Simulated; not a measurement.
# Ca3SnO (Pm-3m): phonons and vibrational spectra, part 3 of 3

How does Ca3SnO (Pm-3m) vibrate, and is this structure a minimum?

DFT PBEsol, scalar-relativistic, plane waves, PAW; PAW set soft_1.

So far. Step 3 (Relaxing to small forces for the phonons): The forces vanish by symmetry and the pressure is -0.001 GPa, within the tolerances set. The cell now holds 21.76 Å³/atom. Step 4 (Linear response at the zone centre): Before it was imposed, the acoustic sum rule was missed by 5.0e-4 eV/Å². Small misses are needed for a sound result but don't prove that mesh and cutoff are converged. The lowest optical mode is real, 119 cm⁻¹. The relaxed cell has a = 4.774 Å (conventional setting).

**5. Phonons on a q mesh (continued)**

The partial phonon density of states has structure finer than the step of the table below, so its rows give means over 20 cm⁻¹, whole bins alone (the curve runs from -10 to 410 cm⁻¹). Peaks (cm⁻¹: height): Ca 82.4: 0.0411, 122.0: 0.0673, 166.8: 0.0655, 211.7: 0.0653, 296.1: 0.0190; O 296.1: 0.0629, 341.0: 0.0514; Sn 100.8: 0.128.

Phonopy on the run's constants, 13x13x13 mesh, Gaussian sigma 3.0 cm-1. Interpolated from a 2×2×2 q mesh. Partial phonon density of states against wavenumber; means over each step; values in 1/cm⁻¹/cell:

| wavenumber (cm⁻¹) | Ca | O | Sn |
| --- | --- | --- | --- |
| 0 | 3.0e-5 | 4.0e-6 | 3.0e-5 |
| 20 | 4.7e-4 | 6.3e-5 | 5.0e-4 |
| 40 | 0.00174 | 2.1e-4 | 0.00214 |
| 60 | 0.00488 | 5.1e-4 | 0.00800 |
| 80 | 0.0264 | 8.8e-4 | 0.0375 |
| 100 | 0.0244 | 5.4e-4 | 0.0768 |
| 120 | 0.0550 | 0.00143 | 0.0161 |
| 140 | 0.0417 | 0.00102 | 0.00551 |
| 160 | 0.0536 | 9.1e-4 | 0.00175 |
| 180 | 0.0466 | 8.9e-4 | 8.6e-4 |
| 200 | 0.0514 | 0.00117 | 3.3e-4 |
| 220 | 0.0592 | 0.00113 | 2.0e-4 |
| 240 | 0.0266 | 2.7e-4 | 2.1e-5 |
| 260 | 0.0129 | 2.7e-4 | 1.6e-5 |
| 280 | 0.0159 | 0.00391 | 9.1e-6 |
| 300 | 0.0163 | 0.0441 | 5.5e-5 |
| 320 | 0.00808 | 0.0314 | 8.1e-5 |
| 340 | 0.00306 | 0.0422 | 1.3e-4 |
| 360 | 0.00119 | 0.0145 | 3.2e-5 |
| 380 | 5.2e-4 | 0.00447 | 3.3e-6 |

Harmonic thermodynamic functions per atom, from the density of states. Interpolated from a 2×2×2 q mesh. Thermodynamic functions, by row:

```csv
T (K),F_vib (meV/atom),S (J/mol-atom/K),C_V (J/mol-atom/K)
0,35.39,0,0
50,35.02,2.688,6.211
100,31.84,9.724,14.32
200,14.96,22.18,20.98
300,-12.92,31.14,23.01
400,-48.84,37.89,23.81
500,-90.98,43.25,24.21
600,-138.2,47.68,24.43
700,-189.6,51.46,24.56
800,-244.7,54.74,24.65
900,-302.9,57.65,24.71
1000,-364.1,60.26,24.75
```

Harmonic mean-square displacement, third of the trace. Interpolated from a 2×2×2 q mesh. Mean square displacements, by row:

```csv
T (K),Ca1 U_eq (Å²),Ca2 U_eq (Å²),Ca3 U_eq (Å²),Sn4 U_eq (Å²),O5 U_eq (Å²)
0,0.00271,0.00271,0.00271,0.00154,0.00359
100,0.00386,0.00386,0.00386,0.00286,0.00409
300,0.0092,0.0092,0.0092,0.0077,0.00726
600,0.0179,0.0179,0.0179,0.01523,0.01332
```

Symmetry leaves 4 wavevectors to solve. The lowest mode among them, the acoustic zeros apart, lies at q = (-0.5, -0.5, -0.5) and is real, 74.9 cm⁻¹.

**6. Another isotope, element Ca, natural mass 40.078 amu**

An isotope changes the mass and not the force constants, so no new electronic calculation is needed; the shifts show which modes move this element.

The same force constants with the mass of Ca changed from 40.078 to 47.953 u (phonopy, no LO-TO term). Both lists are sorted by frequency; levels can cross, so a row need not hold one and the same mode. Modes under 3 cm⁻¹ are left out. Isotope shifts, by row, the first 40 of 57 rows:

```csv
q,rank,natural mass (cm⁻¹),changed mass (cm⁻¹)
0 0 0,4,118.8,114.3
0 0 0,5,118.8,114.3
0 0 0,6,118.8,114.3
0 0 0,7,153.1,140
0 0 0,8,153.1,140
0 0 0,9,153.1,140
0 0 0,10,249.6,228.2
0 0 0,11,249.6,228.2
0 0 0,12,249.6,228.2
0 0 0,13,293.7,291.7
0 0 0,14,293.7,291.7
0 0 0,15,293.7,291.7
0 0 -0.5,1,88.5,88.12
0 0 -0.5,2,88.5,88.12
0 0 -0.5,3,110.2,105.8
0 0 -0.5,4,115.2,105.8
0 0 -0.5,5,115.2,110.1
0 0 -0.5,6,151.5,138.5
0 0 -0.5,7,169.1,155.2
0 0 -0.5,8,169.1,155.2
0 0 -0.5,9,183.8,169.6
0 0 -0.5,10,232.9,213.2
0 0 -0.5,11,232.9,213.2
0 0 -0.5,12,240.8,220.5
0 0 -0.5,13,296.3,294.6
0 0 -0.5,14,296.3,294.6
0 0 -0.5,15,389.2,385.6
0 -0.5 -0.5,1,79.33,72.53
0 -0.5 -0.5,2,94.23,94.23
0 -0.5 -0.5,3,98.23,97.55
0 -0.5 -0.5,4,98.23,97.55
0 -0.5 -0.5,5,161.8,148
0 -0.5 -0.5,6,161.8,148
0 -0.5 -0.5,7,161.8,149.2
0 -0.5 -0.5,8,161.8,149.2
0 -0.5 -0.5,9,166.9,152.6
0 -0.5 -0.5,10,198.4,183.2
0 -0.5 -0.5,11,244,223.1
0 -0.5 -0.5,12,290.2,276.1
0 -0.5 -0.5,13,302,287.3
```

A mode of this element alone would shift by -8.58 %. The highest zone-centre frequency without the field goes from 293.7 to 291.7 cm⁻¹ (-0.7 %). The product of the frequency ratios over all optical modes at Γ is 0.510; the product rule, (m/m′)^(3k/2) (M′/M)^(3/2) with k = 3 such atoms and M the mass of the cell, gives 0.510.

**7. Another isotope, element O, natural mass 15.999 amu**

The same for O, from 16.00 to 18.00 u.

A mode of this element alone would shift by -5.72 %. The highest zone-centre frequency without the field goes from 293.7 to 278.5 cm⁻¹ (-5.2 %). The product of the frequency ratios over all optical modes at Γ is 0.848; the product rule, (m/m′)^(3k/2) (M′/M)^(3/2) with k = 1 such atoms and M the mass of the cell, gives 0.848.

**8. Isotope substitution, element Sn, natural mass 118.71 amu**

The same for Sn, from 118.71 to 123.91 u.

A mode of this element alone would shift by -2.12 %. The highest zone-centre frequency without the field goes from 293.7 to 293.7 cm⁻¹ (-0.0 %). The product of the frequency ratios over all optical modes at Γ is 0.967; the product rule, (m/m′)^(3k/2) (M′/M)^(3/2) with k = 1 such atoms and M the mass of the cell, gives 0.967.

**9. Results**

```json
{
  "space group after relaxation (within 0.01 Å)": "Pm-3m",
  "volume per atom": "21.8 Å³",
  "electronic character": "no gap on this mesh",
  "highest optical mode at the zone centre (no LO-TO term)": "294 cm⁻¹",
  "lowest optical zone-centre mode": "119 cm⁻¹",
  "lowest mode on the q mesh (acoustic modes at Γ apart)": "74.9 cm⁻¹",
  "highest frequency on the path or at a solved wavevector": "389 cm⁻¹",
  "zero-point energy per atom": "35.4 meV",
  "heat capacity at 300 K": "23.0 J/(mol atoms K)",
  "vibrational entropy at 300 K": "31.1 J/(mol atoms K)",
  "Debye temperature (second moment)": "390 K",
  "imaginary modes on the 2×2×2 q mesh": "none"
}
```

**Reading.** The structure is a minimum as far as tested: no mode is imaginary at the 4 irreducible wavevectors of the 2×2×2 mesh, and the softest away from the acoustic zeros lies at 75 cm⁻¹. The optical modes at Γ span 119 to 294 cm⁻¹. The highest mode in this list at Γ, 293.7 cm⁻¹, is mostly motion of O (91 % of the kinetic energy). With no gap, or one that is small against the smearing, the frequencies hang on the k mesh and the smearing, most of all near Kohn anomalies. Spin-orbit coupling is left out, which can matter for the heavy elements here. The PAW files were made for PBE and serve the other functionals too. These are harmonic frequencies at zero temperature: anharmonic shifts, linewidths and thermal expansion are left out.

Measured cost of this study's runs, whether or not they are used above (PBEsol, Ca3SnO, 5 atoms, cutoff 420 eV), all on 4 threads of Arm Neoverse V1, shared host:

| run | k-mesh | q-mesh | runs | wall time |
| --- | --- | --- | --- | --- |
| SCF | 4×4×4 | – | 1 | 1 s |
| cell relaxation | 8×8×8 | – | 2 | 4.8 to 13 s each |
| DFPT phonons | 8×8×8 | – | 1 | 54 s |
| DFPT phonons | 8×8×8 | 2×2×2 | 3 | 3.7 to 4.6 min each |
| SCF | 8×8×8 | – | 2 | 2.1 to 2.5 s each |

[Logs are printed without paths, hosts, clocks, repeated set-up lines and the standing remarks that a program may print on its own settings, such as how far it seeks lower states.]

[Hosts, paths, dates, database ids (printed as entryN), source tags and the programs' standing remarks are cut or masked in the printed files.]
